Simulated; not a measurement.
# Cu2O (Cuprite, Pn-3m): zone-centre modes under pressure, part 2 of 3

Aim: how do the optical modes of Cu2O (Cuprite, Pn-3m) move with volume?

DFT LDA, scalar-relativistic, plane waves, PAW; PAW set soft_1.

So far. Step 4 (Tight relaxation): The forces vanish by symmetry and the pressure is -0.004 GPa, within the tolerances set. The cell now holds 12.04 Å³/atom.

The database entry behind the starting cell differs from later determinations by our own check (0.1 to 0.3 % short, probably kX units), so it need not match the best structure at ambient conditions.

**5. Modes at rest**

The modes at rest are the reference of the series, and the response to a field gives the dielectric tensor and the Born charges.

File input.yaml:

```yaml
crystal:
  lattice:
    - [4.1647950722, 0.0, 0.0]
    - [0.0, 4.1647950722, 0.0]
    - [0.0, 0.0, 4.1647950722]
  atoms:
    - { symbol: O, position: [0.0, 0.0, 0.0] }
    - { symbol: O, position: [0.5, 0.5, 0.5] }
    - { symbol: Cu, position: [0.25, 0.25, 0.25] }
    - { symbol: Cu, position: [0.25, 0.75, 0.75] }
    - { symbol: Cu, position: [0.75, 0.75, 0.25] }
    - { symbol: Cu, position: [0.75, 0.25, 0.75] }
kpoints:
  mp_grid: { grid: [8, 8, 8] }
hamiltonian:
  xc: lda
  pseudopotentials: { kind: paw, paw: { folder: soft_1 }, xc_functional: pbe }
scf:
  occupations: { method: fixed }
output:
  eigenvalues: true
phonons:
  method: dfpt
  dielectric: true
  rigid_motions: translations
  raman: true
```

On the command line:

```sh
$ dft run input.yaml --threads 8 --pin off --max-ram 16384MiB --backend cpu --events-out ev --progress --plain --runs-dir out
```

Numbers of over 12 decimals in the logs are rounded to 6 here.

Output:

```text
[...]
Crystal: 6 atoms, lattice volume = 72.241 Å³
Basis set: ecut = 420 eV, 1365 PW (Γ), exchange–correlation on 60×60×60 points (8 copies of the dense FFT grid, shifted against one another)
Bands: 53, of which v1, the nominal top of the filled ones, is band 44 counted from 1 (43 counted from 0)
Symmetry: 48 space group operations
k-points: 150 of 512 (irreducible under 2 space group operations, time reversal used)
[...]
SCF iter   1: F=—  HF=-27331.066679 eV  |F-HF|=—  |Δ(HF+E_count)|=         —  Δρ=9.51e-2  dr2=3.29e0  ethr=3.10e-3  ⟨swp⟩=4.0  Hψ=21554  notcnv=0  defer=757
[...]
SCF iter  12: F=-27330.645715 eV  HF=-27330.645715 eV  |F-HF|=1.46e-11  |Δ(HF+E_count)|=    0.00e0  Δρ=1.04e-7  dr2=4.15e-12  ethr=1.00e-12  ⟨swp⟩=10.8  Hψ=39028  notcnv=0
SCF 1 converged in 12 iterations: F = -27330.645715 eV  dr2 = 4.15e-12
[...]
DFPT response loops at Γ: preconditioner auto → Resta (q_TF=auto, 2.820 Å⁻¹)  ε∞=9.2 (no band partly filled); β = 1.00, the filter's whole step (`scf.mixing.beta` (0.50) is not read by the response loops at its default; to damp them type it under 1.00, their step now; it binds the ground state too); Broyden in place of MSR1
── the response to a field inside a basis, on 12×12×12 k-points: an SCF that follows is theirs, and a resumed run solves both again ──
Bands: 45, of which v1, the nominal top of the filled ones, is band 44 counted from 1 (43 counted from 0)
k-points: 56
[...]
Eigensolver: Dense (56 Hₖ)
SCF iter   1: F=—  HF=-27330.580761 eV  |F-HF|=—  |Δ(HF+E_count)|=         —  Δρ=3.55e-4  dr2=2.29e-5  ethr=1.00e-1
[...]
SCF iter   8: F=-27330.580761 eV  HF=-27330.580761 eV  |F-HF|=3.64e-11  |Δ(HF+E_count)|=  2.98e-10  Δρ=3.09e-7  dr2=5.66e-11  ethr=2.20e-12
SCF 1 converged in 8 iterations: F = -27330.580761 eV  dr2 = 5.66e-11
[...]
WARN: field response: ε∞ stands inside a basis, on 12×12×12 points; the force constants stand on the 8×8×8 k-mesh, whose period is 8.66 times the interband length at k = (0.0000, 0.0000, 0.0000), direct gap 0.706 eV, under 14: take them and everything formed from them as unconverged, and compare with a denser kpoints.mp_grid
SCF converged after 12 iterations
Free energy (F): -27330.645715 eV
[...]
Internal energy: -27330.645715 eV  (E = F + TS)
E sigma→0 (E₀):  -27330.645715 eV
Fermi energy:    11.469801 eV
[...]
--- Band table (eV; the first three rows and the last of 150) ---
  k-point 0: bands = [... 40 lower, 9.7530, 11.4698, 11.4698, 11.4698, 12.1761, 12.4371, 12.4371, 19.7354, ... 5 higher]
  k-point 1: bands = [... 40 lower, 9.7357, 10.7533, 11.4259, 11.4259, 12.3146, 12.7196, 13.2108, 19.3895, ... 5 higher]
  k-point 2: bands = [... 40 lower, 9.7596, 9.9063, 11.2998, 11.2998, 12.7090, 13.4420, 14.0778, 18.5295, ... 5 higher]
  k-point 149: bands = [... 40 lower, 10.3840, 10.8452, 10.8452, 10.8452, 13.7844, 13.7844, 13.7844, 16.5560, ... 5 higher]
--- Phonons (Γ-DFPT): 2 representative perturbations + reference, on 150 of 512 k-points (Σ response iterations 8) ---
  k mesh reduced under 2 symmetry operations, with k and −k counted as one. Each operation leaves every solved perturbation unchanged. A smaller set is not considered because the run solves the response to a homogeneous field
  ASR residual: 5.429e-5 → 0.000e0 eV/Å²; symmetrization residual: 2.218e-6 eV/Å²
  ASR residual per site (eV/Å²): 2.50e-6 2.50e-6 5.43e-5 5.43e-5 5.43e-5 5.43e-5
  Γ frequencies (cm⁻¹): 0.00 0.00 0.00 63.60 63.60 63.60 83.80 83.80 152.17 152.17 152.17 375.70 559.23 559.23 559.23 683.00 683.00 683.00
  ε∞ (high-frequency dielectric tensor):
        9.916110     0.000000     0.000000
        0.000000     9.916110     0.000000
        0.000000     0.000000     9.916110
  ε⁰ (static dielectric tensor: ions relaxed, cell fixed):
       10.896616     0.000000    -0.000000
        0.000000    10.896616     0.000000
       -0.000000     0.000000    10.896616
  ε⁰ − ε∞ (ionic part):
        0.980506     0.000000    -0.000000
        0.000000     0.980506     0.000000
       -0.000000     0.000000     0.980506
  softest optical mode at Γ: 63.60 cm⁻¹; the repairs (sum rule, projections) moved no ω² at Γ by more than (0.98 cm⁻¹)²
  Born effective charges Z* (e; rows j = field, columns β = displacement):
    site 0:
        -1.68422    0.00000   -0.00000
         0.00000   -1.68422    0.00000
         0.00000   -0.00000   -1.68422
    site 1:
        -1.68422    0.00000   -0.00000
         0.00000   -1.68422    0.00000
         0.00000   -0.00000   -1.68422
    site 2:
         0.84211    0.36373    0.36373
         0.36373    0.84211    0.36373
         0.36373    0.36373    0.84211
    site 3:
         0.84211   -0.36373   -0.36373
        -0.36373    0.84211    0.36373
        -0.36373    0.36373    0.84211
    site 4:
         0.84211    0.36373   -0.36373
         0.36373    0.84211   -0.36373
        -0.36373   -0.36373    0.84211
    site 5:
         0.84211   -0.36373    0.36373
        -0.36373    0.84211   -0.36373
         0.36373   -0.36373    0.84211
  Z* charge neutrality: 1.943e-3 e pre-enforcement
  solved inside a basis spanned on kpoints, on 12×12×12 k-points transformed towards the longest dipole: ε∞ is read to err by 2.8e-2, Z* by 2.0e-2 e (field_mesh: kpoints solves on kpoints); Z* is corrected for what the basis lacks
  Raman tensors (in the event stream and the table raman_tensors.tsv): an entry may err by 4.8e-2 Å², one of the second-order susceptibility by 7.3e-18 pm/V (basis, points and sum rule); their sum over the sites missed zero by 5.921e-16 Å² ahead of its enforcement
  optical modes at Γ without the LO–TO term, one row a degenerate level:
      ω (cm⁻¹)  modes    IR ((D/Å)²/amu)  static Raman (Å⁴/amu)  depolarisation
         63.60      3             0.0000                 0.0000               —
         83.80      2             0.0000                 0.0000               —
        152.17      3             0.9241                 0.0000               —
        375.70      1             0.0000                 0.0000               —
        559.23      3             0.0000                16.9746           0.750
        683.00      3            27.8606                 0.0000               —
  optical modes at Γ + LO–TO along q̂ = [1.0000, 0.0000, 0.0000]:
      ω (cm⁻¹)  modes    IR ((D/Å)²/amu)  static Raman (Å⁴/amu)  depolarisation
         63.60      3             0.0000                 0.0000               —
         83.80      2             0.0000                 0.0000               —
        152.17      2             0.6161                 0.0000               —
        154.98      1             0.2728                 0.0000               —
        375.70      1             0.0000                 0.0000               —
        559.23      3             0.0000                16.9746           0.750
        683.00      2            18.5738                 0.0000               —
        702.99      1             9.3221                 0.0000               —
  optical modes at Γ + LO–TO along q̂ = [0.0000, 1.0000, 0.0000]:
      ω (cm⁻¹)  modes    IR ((D/Å)²/amu)  static Raman (Å⁴/amu)  depolarisation
         63.60      3             0.0000                 0.0000               —
         83.80      2             0.0000                 0.0000               —
        152.17      2             0.6161                 0.0000               —
        154.98      1             0.2728                 0.0000               —
        375.70      1             0.0000                 0.0000               —
        559.23      3             0.0000                16.9746           0.750
        683.00      2            18.5738                 0.0000               —
        702.99      1             9.3221                 0.0000               —
  optical modes at Γ + LO–TO along q̂ = [0.0000, 0.0000, 1.0000]:
      ω (cm⁻¹)  modes    IR ((D/Å)²/amu)  static Raman (Å⁴/amu)  depolarisation
         63.60      3             0.0000                 0.0000               —
         83.80      2             0.0000                 0.0000               —
        152.17      2             0.6161                 0.0000               —
        154.98      1             0.2728                 0.0000               —
        375.70      1             0.0000                 0.0000               —
        559.23      3             0.0000                16.9746           0.750
        683.00      2            18.5738                 0.0000               —
        702.99      1             9.3221                 0.0000               —
```

It took 4 min on 8 threads of AMD EPYC 7B13 (Zen 3), shared host; peak memory 3.9 GiB; 30 min of CPU time.

Reading the cycles: dr2 is the Hartree energy of the density residual (eV), the measure of convergence; HF is the Harris–Foulkes estimate of the energy, which meets the free energy F at convergence.

This step gave:

- sum-rule residual before enforcement: 5.43e-5 eV/Å²
- miss of the charge sum rule: 0.001943 e
- estimated error of the dielectric tensor: 0.02849
- estimated error of the Born charges: 0.02033 e
- point group: m-3m
- highest optical mode at the zone centre (no LO-TO term): 683 cm⁻¹
- lowest optical zone-centre mode: 63.6 cm⁻¹
- mean high-frequency dielectric constant: 9.916
- largest Born charge (third of the trace): -1.684 e
- mean static dielectric constant: 10.90
- top of the zone-centre spectrum with the field: 703.0 cm⁻¹

Without the LO-TO term. Patterns of degenerate modes are one choice out of their space. The modes at Γ (shares of kinetic energy by element, %):

```
mode  frequency (cm⁻¹)  symmetry  O %  Cu %
   1               0.0  acoustic   11    89
   2               0.0  acoustic   11    89
   3               0.0  acoustic   11    89
   4              63.6       T2u    0   100
   5              63.6       T2u    0   100
   6              63.6       T2u    0   100
   7              83.8        Eu    0   100
   8              83.8        Eu    0   100
   9             152.2       T1u   12    88
  10             152.2       T1u   12    88
  11             152.2       T1u   12    88
  12             375.7       A2u    0   100
  13             559.2       T2g  100     0
  14             559.2       T2g  100     0
  15             559.2       T2g  100     0
  16             683.0       T1u   76    24
  17             683.0       T1u   76    24
  18             683.0       T1u   76    24
```

Displacements in mode 6 (63.6 cm⁻¹), the largest set to 1:
```
O1   0.00  0.00  0.00
O2   0.00  0.00  0.00
Cu3  0.13  0.71 -0.84
Cu4 -0.13 -1.00  0.87
Cu5 -0.16  1.00  0.84
Cu6  0.16 -0.71 -0.87
```

Displacements in mode 18 (683.0 cm⁻¹), the largest set to 1:
```
O1   0.00  1.00 -0.30
O2   0.00  1.00 -0.30
Cu3 -0.08 -0.09 -0.07
Cu4  0.08 -0.09 -0.07
Cu5 -0.14 -0.16  0.14
Cu6  0.14 -0.16  0.14
```

Optical modes at the zone centre, without and with the macroscopic field of the longitudinal modes; each column is sorted by frequency, so a row need not hold one and the same mode. Modes with and without the field, by row:

```csv
rank among optical modes,no field (cm⁻¹),"q along (1, 0, 0) (cm⁻¹)"
1,63.6,63.6
2,63.6,63.6
3,63.6,63.6
4,83.8,83.8
5,83.8,83.8
6,152.2,152.2
7,152.2,152.2
8,152.2,155
9,375.7,375.7
10,559.2,559.2
11,559.2,559.2
12,559.2,559.2
13,683,683
14,683,683
15,683,703
```

Born charge (rows field, columns displacement) (e), principal values of the symmetric part by kind of site:

| atom | atoms with these values | low | middle | high | mean |
| --- | --- | --- | --- | --- | --- |
| O1 | 2 | -1.68 | -1.68 | -1.68 | -1.68 |
| Cu3 | 4 | 0.48 | 0.48 | 1.57 | 0.84 |

In full for O1:

```
-1.68  0.00  0.00
 0.00 -1.68  0.00
 0.00  0.00 -1.68
```

High-frequency dielectric tensor:

```
9.92 0.00 0.00
0.00 9.92 0.00
0.00 0.00 9.92
```

Static dielectric tensor (ions relaxed, fixed cell):

```
10.90  0.00  0.00
 0.00 10.90  0.00
 0.00  0.00 10.90
```

Transverse modes. Infrared lines, with heights relative to the strongest:

```csv
position (cm⁻¹),label,relative intensity
64,T2u,0.0
84,Eu,0.0
152,T1u,3.3
376,A2u,0.0
559,T2g,0.0
683,T1u,100
```

Activity x (w_L - w)^4 (n + 1)/w, 532 nm, 300 K; the tensors are static ones, while 532 nm light lies above the computed direct gap, where resonance would change the heights; modes without the macroscopic field alone. Lines of the Raman spectrum (strongest = 100):

```csv
position (cm⁻¹),label,relative intensity
64,T2u,0.0
84,Eu,0.0
152,T1u,0.0
376,A2u,0.0
559,T2g,100
683,T1u,0.0
```

Before it was imposed, the acoustic sum rule was missed by 5.4e-5 eV/Å² and the charge sum rule by 0.0019 e. Small misses are needed for a sound result but don't prove that mesh and cutoff are converged. The lowest optical mode is real, 63.6 cm⁻¹.

The log warns of the k mesh: “the force constants stand on the 8×8×8 k-mesh, whose period is 8.66 times the interband length at k = (0.0000, 0.0000, 0.0000), direct gap 0.706 eV, under 14: take them and everything formed from them as unconverged”. So the frequencies of this run count as unconverged too.

**6. Ground state of a member: 1.06 times the volume at rest**

The cell is set to 1.06 times the volume at rest; symmetry leaves nothing else free, so this is a single point.

input.yaml, the sections that differ from step 5:

```yaml
crystal:
  lattice:
    - [4.2464784584, 0.0, 0.0]
    - [0.0, 4.2464784584, 0.0]
    - [0.0, 0.0, 4.2464784584]
  atoms:
    - { symbol: O, position: [0.0, 0.0, 0.0] }
    - { symbol: O, position: [0.5, 0.5, 0.5] }
    - { symbol: Cu, position: [0.25, 0.25, 0.25] }
    - { symbol: Cu, position: [0.25, 0.75, 0.75] }
    - { symbol: Cu, position: [0.75, 0.75, 0.25] }
    - { symbol: Cu, position: [0.75, 0.25, 0.75] }
scf:
  occupations: { method: gaussian, width: 0.02 }
output:
  forces: true
  stress: true
  eigenvalues: true
# kpoints, hamiltonian: as in step 5
# phonons: removed
```

Output:

```text
[...]
Crystal: 6 atoms, lattice volume = 76.575 Å³
Basis set: ecut = 420 eV, 1503 PW (Γ)
Bands: 53, of which v1, the nominal top of the filled ones, is band 44 counted from 1 (43 counted from 0)
Symmetry: 48 space group operations
[...]
k-points: 35 of 512
[...]
SCF iter   1: F=—  HF=-27330.993752 eV  |F-HF|=—  |Δ(HF+E_count)|=         —  Δρ=9.11e-2  dr2=3.38e0  ethr=3.10e-3  ⟨swp⟩=5.1  Hψ=5778  notcnv=0
[...]
SCF iter   5: F=—  HF=-27330.538813 eV  |F-HF|=—  |Δ(HF+E_count)|=   9.44e-4  Δρ=1.14e-3  dr2=1.48e-3  ethr=6.24e-6  ⟨swp⟩=2.0  Hψ=3362  notcnv=0  defer=69
automatic band count: iteration 5 solves 52 bands in place of 53: the levels show a gap, and the empty bands left out lie too high to hold charge; the band table lists the bands solved (type scf.n_extra_bands for more)
SCF iter   6: F=—  HF=-27330.538818 eV  |F-HF|=—  |Δ(HF+E_count)|=   5.18e-6  Δρ=3.56e-4  dr2=1.23e-4  ethr=1.69e-6  ⟨swp⟩=2.1  Hψ=2568  notcnv=0  defer=69
[...]
SCF iter   9: F=-27330.538768 eV  HF=-27330.538768 eV  |F-HF|=2.13e-9  |Δ(HF+E_count)|=   1.56e-7  Δρ=4.00e-6  dr2=1.15e-8  ethr=1.14e-10  ⟨swp⟩=8.0  Hψ=6713  notcnv=0
SCF 1 converged in 9 iterations: F = -27330.538768 eV  dr2 = 1.15e-8
[...]
SCF converged after 9 iterations
Free energy (F): -27330.538768 eV
[...]
Internal energy: -27330.538768 eV  (E = F + TS)
E sigma→0 (E₀):  -27330.538768 eV
Fermi energy:    10.706870 eV
[...]
--- Stress (GPa, compression-positive) ---
       -7.470770       0.000000       0.000000
        0.000000      -7.470770       0.000000
        0.000000       0.000000      -7.470770
  P = ⅓ Tr σ = -7.4708 GPa (-74.708 kbar)
--- Band table (eV; the first three rows and the last of 35) ---
  k-point 0: bands = [... 40 lower, 8.8567, 10.4278, 10.4278, 10.4278, 10.9852, 11.6058, 11.6058, 18.3347, ... 4 higher]
  k-point 1: bands = [... 40 lower, 8.8413, 9.8215, 10.3876, 10.3876, 11.1226, 11.8643, 12.2560, 18.0195, ... 4 higher]
  k-point 2: bands = [... 40 lower, 8.8644, 9.0369, 10.2724, 10.2724, 11.5144, 12.5370, 13.0134, 17.3998, ... 4 higher]
  k-point 34: bands = [... 40 lower, 9.3995, 9.8544, 9.8544, 9.8544, 12.8370, 12.8370, 12.8370, 15.3038, ... 4 higher]
```

Run time: 1.3 s. Hardware: 8 threads; peak memory 0.55 GiB.

Numbers from this step:

```yaml
pressure: -7.471 GPa
gap_on_the_k_mesh: 0.5574 eV
volume_per_atom: 12.76 Å³
```

The forces vanish by symmetry, at a pressure of -7.47 GPa.

[end of part 2 of 3]

[Logs are printed without paths, hosts, clocks, repeated set-up lines and the standing remarks that a program may print on its own settings, such as how far it seeks lower states.]

[Hosts, paths, dates, database ids (printed as entryN), source tags and the programs' standing remarks are cut or masked in the printed files.]
